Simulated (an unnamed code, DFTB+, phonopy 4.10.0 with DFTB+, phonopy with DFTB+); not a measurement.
# SrO (P6_3/mmc): cheap methods against DFT phonons, part 3 of 3

Wanted: phonons of SrO (P6_3/mmc) from tight binding beside DFT.

unnamed code; DFT LDA, scalar-relativistic, plane waves, PAW (first level; the others are named where they enter).

So far, highest frequency (cm⁻¹): step 5 (linear response in the unnamed code) 490.

### Step 8. From forces to phonons, DFTB+ GFN1-xTB (own cell)

Level of this step: GFN1-xTB tight binding, periodic (phonopy 4.10.0 with DFTB+).

Forces over shifts give the constants, symmetry fills in the rest, and the drift of the forces is removed so that the acoustic modes vanish at Γ. Only wavevectors that fit the supercell are exact.

Contents of phonons.py:

```python
import numpy as np
import phonopy

ph = phonopy.load('phonopy_disp.yaml', produce_fc=False, is_nac=False)
f = np.load('forces.npy')
ph.forces = f - f.mean(axis=1, keepdims=True)
ph.produce_force_constants()
ph.symmetrize_force_constants()
ph.run_mesh([3, 3, 2], is_gamma_center=True)
m = ph.get_mesh_dict()
for q, w, x in zip(m['qpoints'], m['weights'], m['frequencies']):
    print('q', np.round(q, 4), 'weight', w, 'THz', np.round(x, 3))
ph.run_mesh([15, 15, 15], is_gamma_center=True)
ph.run_thermal_properties(temperatures=[100, 300], cutoff_frequency=0.05)
for t, F, S, C in zip(*ph.thermal_properties.thermal_properties):
    print(f'T {t:.0f} K  F {F:.3f} kJ/mol  S {S:.3f} J/K/mol  Cv {C:.3f} J/K/mol')
```

Command:

```sh
$ python phonons.py
```

Output:

```text
<dir> DeprecationWarning: get_mesh_dict() is deprecated. Use the mesh property to access the Mesh result object; its qpoints, weights, frequencies, eigenvectors, and group_velocities attributes replace the dict keys.
  m = ph.get_mesh_dict()
q [0. 0. 0.] weight 1 THz [-0.    -0.    -0.     8.017  8.017 10.024 10.024 15.311 15.311 17.374
 24.021 25.373]
q [0.3333 0.     0.    ] weight 6 THz [ 3.288  6.725  7.717  8.49   9.982 11.58  12.333 14.497 15.259 15.333
 23.137 25.288]
q [0.3333 0.3333 0.    ] weight 2 THz [ 2.911  8.033  8.033 10.866 10.866 11.205 11.205 14.661 14.661 15.665
 22.22  25.196]
q [ 0.   0.  -0.5] weight 1 THz [ 8.511  8.511  8.511  8.511 11.305 11.305 11.305 11.305 12.737 12.737
 25.13  25.13 ]
q [ 0.3333  0.     -0.5   ] weight 6 THz [ 7.575  7.575  8.67   8.67  10.631 10.631 11.509 11.509 15.469 15.469
 24.052 24.052]
q [ 0.3333  0.3333 -0.5   ] weight 2 THz [ 7.978  7.978  9.477  9.477 10.217 10.217 11.241 11.241 16.568 16.568
 23.862 23.862]
T 100 K  F 30.713 kJ/mol  S 6.669 J/K/mol  Cv 18.131 J/K/mol
T 300 K  F 24.626 kJ/mol  S 55.197 J/K/mol  Cv 70.438 J/K/mol
```

Worked out from the results:

```yaml
mean_frequency: 430.2 cm⁻¹
debye_temperature_second_moment: 878 K
logarithmic_mean_frequency: 388.7 cm⁻¹
highest_optical_zone_centre_mode_no_lo_to_term: 846.4 cm⁻¹
lowest_optical_zone_centre_mode: 267.4 cm⁻¹
lowest_mode_on_the_q_mesh_acoustic_ones_at_the_zone_centre_apart: 97.11 cm⁻¹
zero_point_energy_per_atom: 80.01 meV
heat_capacity_at_300_k: 17.61 J/(mol atoms K)
vibrational_entropy_at_300_k: 13.81 J/(mol atoms K)
```

No LO-TO term; unit eigenvectors of the mass-weighted matrix. The modes at Γ (shares of kinetic energy by element, %):

| mode | frequency (cm⁻¹) | Sr % | O % |
| --- | --- | --- | --- |
| 1 | 0.0 | 85 | 15 |
| 2 | 0.0 | 85 | 15 |
| 3 | 0.0 | 85 | 15 |
| 4 | 267.4 | 0 | 100 |
| 5 | 267.4 | 0 | 100 |
| 6 | 334.4 | 15 | 85 |
| 7 | 334.4 | 15 | 85 |
| 8 | 510.7 | 100 | 0 |
| 9 | 510.7 | 100 | 0 |
| 10 | 579.5 | 100 | 0 |
| 11 | 801.2 | 15 | 85 |
| 12 | 846.3 | 0 | 100 |

Frequencies (cm⁻¹) at each irreducible wavevector; negative means imaginary. Frequencies by wavevector:

| q (fractions) | star | mode 1 | mode 2 | mode 3 | mode 4 | mode 10 | mode 11 | mode 12 |
| --- | --- | --- | --- | --- | --- | --- | --- | --- |
| 0 0 0 | 1 | 0 | 0 | 0 | 267.4 | 579.5 | 801.2 | 846.4 |
| 0.3333 0 0 | 6 | 109.7 | 224.3 | 257.4 | 283.2 | 511.4 | 771.8 | 843.5 |
| 0.3333 0.3333 0 | 2 | 97.11 | 267.9 | 267.9 | 362.4 | 522.5 | 741.2 | 840.4 |
| 0 0 -0.5 | 1 | 283.9 | 283.9 | 283.9 | 283.9 | 424.9 | 838.2 | 838.2 |
| 0.3333 0 -0.5 | 6 | 252.7 | 252.7 | 289.2 | 289.2 | 516 | 802.3 | 802.3 |
| 0.3333 0.3333 -0.5 | 2 | 266.1 | 266.1 | 316.1 | 316.1 | 552.7 | 796 | 796 |

Phonopy, no LO-TO term. The phonon branches at the labelled points (cm⁻¹):

| point | branch 1 | branch 2 | branch 3 | branch 4 | branch 9 | branch 10 | branch 11 | branch 12 |
| --- | --- | --- | --- | --- | --- | --- | --- | --- |
| Γ | 0 | 0 | 0 | 267 | 511 | 580 | 801 | 846 |
| halfway | 88 | 250 | 278 | 300 | 510 | 517 | 785 | 845 |
| M | 102 | 129 | 168 | 288 | 524 | 557 | 751 | 842 |
| halfway | 102 | 218 | 236 | 285 | 523 | 533 | 747 | 841 |
| K | 97 | 268 | 268 | 362 | 489 | 522 | 741 | 840 |
| halfway | 109 | 261 | 275 | 328 | 501 | 514 | 779 | 844 |
| Γ | 0 | 0 | 0 | 267 | 511 | 580 | 801 | 846 |
| halfway | 209 | 209 | 268 | 268 | 478 | 478 | 778 | 885 |
| A | 284 | 284 | 284 | 284 | 425 | 425 | 838 | 838 |
| halfway | 231 | 231 | 289 | 289 | 520 | 520 | 813 | 813 |
| L | 289 | 289 | 326 | 326 | 477 | 477 | 792 | 792 |
| halfway | 292 | 292 | 302 | 302 | 526 | 526 | 794 | 794 |
| H | 266 | 266 | 316 | 316 | 553 | 553 | 796 | 796 |
| halfway | 221 | 221 | 295 | 295 | 529 | 529 | 809 | 809 |
| A | 284 | 284 | 284 | 284 | 425 | 425 | 838 | 838 |
| jump to L | 289 | 289 | 326 | 326 | 477 | 477 | 792 | 792 |
| halfway | 232 | 240 | 284 | 301 | 478 | 545 | 761 | 830 |
| M | 102 | 129 | 168 | 288 | 524 | 557 | 751 | 842 |
| jump to H | 266 | 266 | 316 | 316 | 553 | 553 | 796 | 796 |
| halfway | 234 | 257 | 257 | 333 | 524 | 524 | 767 | 824 |
| K | 97 | 268 | 268 | 362 | 489 | 522 | 741 | 840 |

The phonon density of states has structure finer than the step of the table below, so its rows give means over 20 cm⁻¹, whole bins alone (the curve runs from -10 to 923 cm⁻¹). Peaks (cm⁻¹: height): O 283.4: 0.0428, 330.4: 0.0352, 764.7: 0.0234, 841.0: 0.0251; Sr 248.2: 0.0176, 301.0: 0.0141, 359.7: 0.0151, 406.7: 0.0148, 441.9: 0.0194, 471.2: 0.0213, 512.3: 0.0321.

Phonopy on the run's constants, 17x17x11 mesh, Gaussian sigma 6.7 cm-1. Table of phonon density of states by wavenumber; means over each step; values in 1/cm⁻¹/cell:

| wavenumber (cm⁻¹) | O | Sr |
| --- | --- | --- |
| 0 | 8.5e-6 | 3.8e-5 |
| 20 | 1.7e-5 | 7.7e-5 |
| 40 | 2.8e-5 | 1.6e-4 |
| 60 | 6.3e-5 | 3.7e-4 |
| 80 | 1.6e-4 | 0.00101 |
| 100 | 2.6e-4 | 0.00253 |
| 120 | 3.7e-4 | 0.00451 |
| 140 | 4.6e-4 | 0.00558 |
| 160 | 6.9e-4 | 0.00392 |
| 180 | 0.00159 | 0.00837 |
| 200 | 0.00267 | 0.0106 |
| 220 | 0.00371 | 0.0117 |
| 240 | 0.00484 | 0.0149 |
| 260 | 0.0135 | 0.0134 |
| 280 | 0.0375 | 0.0103 |
| 300 | 0.0271 | 0.0125 |
| 320 | 0.0323 | 0.00911 |
| 340 | 0.0300 | 0.00930 |
| 360 | 0.0140 | 0.0131 |
| 380 | 0.00900 | 0.00708 |
| 400 | 0.00702 | 0.0122 |
| 420 | 0.00554 | 0.0116 |
| 440 | 0.00393 | 0.0172 |
| 460 | 0.00200 | 0.0158 |
| 480 | 0.00156 | 0.0191 |
| 500 | 0.00177 | 0.0273 |
| 520 | 0.00196 | 0.0270 |
| 540 | 0.00198 | 0.0187 |
| 560 | 8.3e-4 | 0.00740 |
| 580 | 8.0e-6 | 2.0e-4 |
| 600 | 0 | 2.3e-6 |
| 620 | 0 | 0 |
| 640 | 0 | 0 |
| 660 | 0 | 0 |
| 680 | 0 | 0 |
| 700 | 0 | 0 |
| 720 | 2.7e-5 | 1.2e-7 |
| 740 | 0.00335 | 1.2e-4 |
| 760 | 0.0188 | 8.8e-4 |
| 780 | 0.0181 | 0.00103 |
| 800 | 0.0116 | 6.9e-4 |
| 820 | 0.0124 | 5.9e-4 |
| 840 | 0.0211 | 8.1e-4 |
| 860 | 0.00797 | 5.5e-4 |
| 880 | 0.00164 | 2.2e-4 |
| 900 | 8.9e-5 | 1.2e-5 |

Harmonic thermodynamic functions per atom, summed over the density of states scaled to three modes an atom; melting is ignored. Thermodynamic functions:

| T (K) | F_vib (meV/atom) | S (J/mol-atom/K) | C_V (J/mol-atom/K) |
| --- | --- | --- | --- |
| 0 | 80.01 | 0 | 0 |
| 50 | 79.99 | 0.191 | 0.65 |
| 100 | 79.57 | 1.679 | 4.538 |
| 200 | 74.92 | 7.596 | 12.89 |
| 300 | 63.77 | 13.81 | 17.61 |
| 400 | 46.56 | 19.27 | 20.18 |
| 500 | 24.1 | 23.94 | 21.65 |
| 600 | -2.85 | 27.98 | 22.55 |
| 700 | -33.71 | 31.5 | 23.14 |
| 800 | -68 | 34.62 | 23.53 |
| 900 | -105.3 | 37.41 | 23.82 |
| 1000 | -145.4 | 39.93 | 24.02 |

The top of the spectrum, reached at another wavevector, goes from 490 cm⁻¹ in the first level to 887 cm⁻¹, in a cell 11.0 % larger.

### Step 9. Side by side: unnamed-code LDA and DFTB+ GFN1-xTB (own cell)

Modes are matched by rank at each shared wavevector, so modes of unlike symmetry can be paired where their order differs.

Numbers from this step:

| Item | Value |
| --- | --- |
| root-mean-square difference | 231.3 cm⁻¹ |
| largest difference | 527.1 cm⁻¹ |

The 12 of 69 modes that differ most. Frequencies side by side:

| q (reciprocal lattice) | mode | unnamed-code LDA (cm⁻¹) | DFTB+ GFN1-xTB (own cell) (cm⁻¹) |
| --- | --- | --- | --- |
| 0 0 0 | 11 | 274.1 | 801.2 |
| 0 0 0 | 12 | 485.4 | 846.4 |
| 0 0 -0.5 | 11 | 490.5 | 838.2 |
| 0 0 -0.5 | 12 | 490.5 | 838.2 |
| 0 0.3333 0 | 11 | 402.1 | 771.8 |
| 0 0.3333 0 | 12 | 451.7 | 843.5 |
| 0 0.3333 -0.5 | 11 | 404.2 | 802.3 |
| 0 0.3333 -0.5 | 12 | 404.2 | 802.3 |
| 0.3333 0.3333 0 | 11 | 351.9 | 741.2 |
| 0.3333 0.3333 0 | 12 | 381.2 | 840.4 |
| 0.3333 0.3333 -0.5 | 11 | 365.1 | 796 |
| 0.3333 0.3333 -0.5 | 12 | 365.1 | 796 |

Differences on the mesh leave out the acoustic modes at Γ and count each listed wavevector once.

The largest difference on the solved modes is 527.1 cm⁻¹, 107 % of the first level's highest frequency, between 274 and 801 cm⁻¹ as paired by rank.

### Step 10. Forces on displaced supercells, DFTB+ GFN2-xTB

Extended tight binding keeps a minimal basis and fitted matrix elements, to save cost against DFT; its parameters were fitted to molecules.

This step: GFN2-xTB tight binding, periodic (DFTB+ 25.1).

Contents of forces.py:

```python
import os
import numpy as np
from ase.io import read, write
from ase.units import Rydberg
from ase.calculators.dftb import Dftb
from glob import glob

def calculator(label):
    return Dftb(label=label, directory=label, kpts={'size': (2, 2, 2), 'gamma': True}, Hamiltonian_='xTB', Hamiltonian_Method='GFN2-xTB', Hamiltonian_SCCTolerance=1e-8, Hamiltonian_MaxSCCIterations=200, Hamiltonian_Filling='Fermi { Temperature [K] = 300 }', Hamiltonian_Mixer='Broyden { MixingParameter = 0.1 }')

forces = []
for name in sorted(glob('POSCAR-*')):
    atoms = read(name, format='vasp')
    atoms.calc = calculator(name.replace('POSCAR', 'disp'))
    forces.append(atoms.get_forces())
    print(name, 'energy', round(atoms.get_potential_energy(), 6), 'eV  largest force', round(float(abs(forces[-1]).max()), 5), 'eV/A', flush=True)
np.save('forces.npy', np.array(forces))
```

Contents of POSCAR:

```
Sr O 
 1.0000000000000000
     3.4776782581439556    0.0000000028143672   -0.0000000000000000
    -1.7388391315092913    3.0117577163342983   -0.0000000000000000
    -0.0000000000000000   -0.0000000000000000    6.0860098004780427
 Sr  O  
   2   2
Direct
  0.3333333333333333  0.6666666666666667  0.2500000000000000
  0.6666666666666667  0.3333333333333331  0.7499999999999999
  0.0000000000000000  0.0000000000000000  0.0000000000000000
  0.0000000000000000  0.0000000000000000  0.5000000000000000
```

Contents of displace.py:

```python
import phonopy
from phonopy.interface.calculator import read_crystal_structure, write_supercells_with_displacements
cell, info = read_crystal_structure('POSCAR', interface_mode='vasp')
ph = phonopy.Phonopy(cell, supercell_matrix=[3, 3, 2], primitive_matrix='P')
ph.generate_displacements(distance=0.03)
write_supercells_with_displacements('vasp', ph.supercell, ph.supercells_with_displacements)
ph.save('phonopy_disp.yaml')
print(len(ph.supercells_with_displacements), 'displaced supercells of', len(ph.supercell), 'atoms')
```

Command:

```sh
$ python displace.py
$ OMP_NUM_THREADS=2 python forces.py
```

Output:

```text
Note: The following floating-point exceptions are signalling: IEEE_INVALID_FLAG IEEE_DIVIDE_BY_ZERO IEEE_OVERFLOW_FLAG IEEE_UNDERFLOW_FLAG IEEE_DENORMAL
ERROR STOP
ase.calculators.calculator.CalculationFailed: Calculator "dftb" failed with command "dftb+ > disp-001.out" failed in <dir> with error code 1
```

The run ended with an error: “ase.calculators.calculator.CalculationFailed”.

The program stopped before it gave forces, so this level gives no phonons.

### Step 11. All levels side by side

Results are set side by side.

The reference's highest value is that of its solved modes. Ladder, by row:

| level | volume (Å³/atom) | highest (cm⁻¹) | mean of the real modes (cm⁻¹) | deepest imaginary point, path included (cm⁻¹; 0: none) | zero-point energy (eV/cell) | CPU time (s) |
| --- | --- | --- | --- | --- | --- | --- |
| unnamed-code LDA | 15.94 | 490.5 | 233.6 | 0 | 0.1738 | 113.5 |
| DFTB+ GFN1-xTB (own cell) | 17.69 | 886.7 | 430.2 | 0 | 0.32 | – |

The highest mode spans 490.5 to 886.7 cm⁻¹ over the rows.

### Step 12. What came out

| Property | Result |
| --- | --- |
| space group after relaxation | P6_3/mmc |
| volume per atom | 15.9 Å³ |
| gap on the k-mesh | 2.94 eV |
| highest optical zone-centre mode (no LO-TO term) (first level) | 485.4 cm⁻¹ |
| lowest mode on the q mesh (acoustic ones at the zone centre apart) (first level) | 76.4 cm⁻¹ |
| zero-point energy per atom (first level) | 43.4 meV |
| heat capacity at 300 K (first level) | 22.2 J/(mol atoms K) |
| highest frequency, unnamed-code LDA | 490.5 cm⁻¹ |
| highest frequency, DFTB+ GFN1-xTB (own cell) | 886.7 cm⁻¹ |

What this shows: Each in its own relaxed cell, DFTB+ GFN1-xTB misses unnamed-code LDA by 47 % of its highest frequency (root mean square). With unnamed-code LDA, SrO is stable on the wavevectors solved, and its spectrum reaches 490 cm⁻¹. Where modes are paired by rank, a crossing of modes can hide larger changes than these shares show. Run on this crystal but set aside and not shown: DFTB+ GFN1-xTB (far from the first level; it missed the first level by 77 % in the root mean square). No phonons were obtained from DFTB+ GFN2-xTB. No LO-TO term was added to the displaced-cell results, so polar modes near Γ lack their splitting. Fitted and semiempirical models are trusted only near the systems that they were fitted to. These are harmonic frequencies at zero temperature: anharmonic shifts and linewidths and thermal expansion are left out. The structure comes from a database and need not be the phase that is stable at ambient conditions.

[Host names and launcher messages were left out of these logs when they were recorded.]

[Logs are printed without paths, hosts, clocks, repeated set-up lines and the standing remarks that a program may print on its own settings, such as how far it seeks lower states.]

[Hosts, paths, dates, database ids (printed as entryN), source tags and the programs' standing remarks are cut or masked in the printed files.]
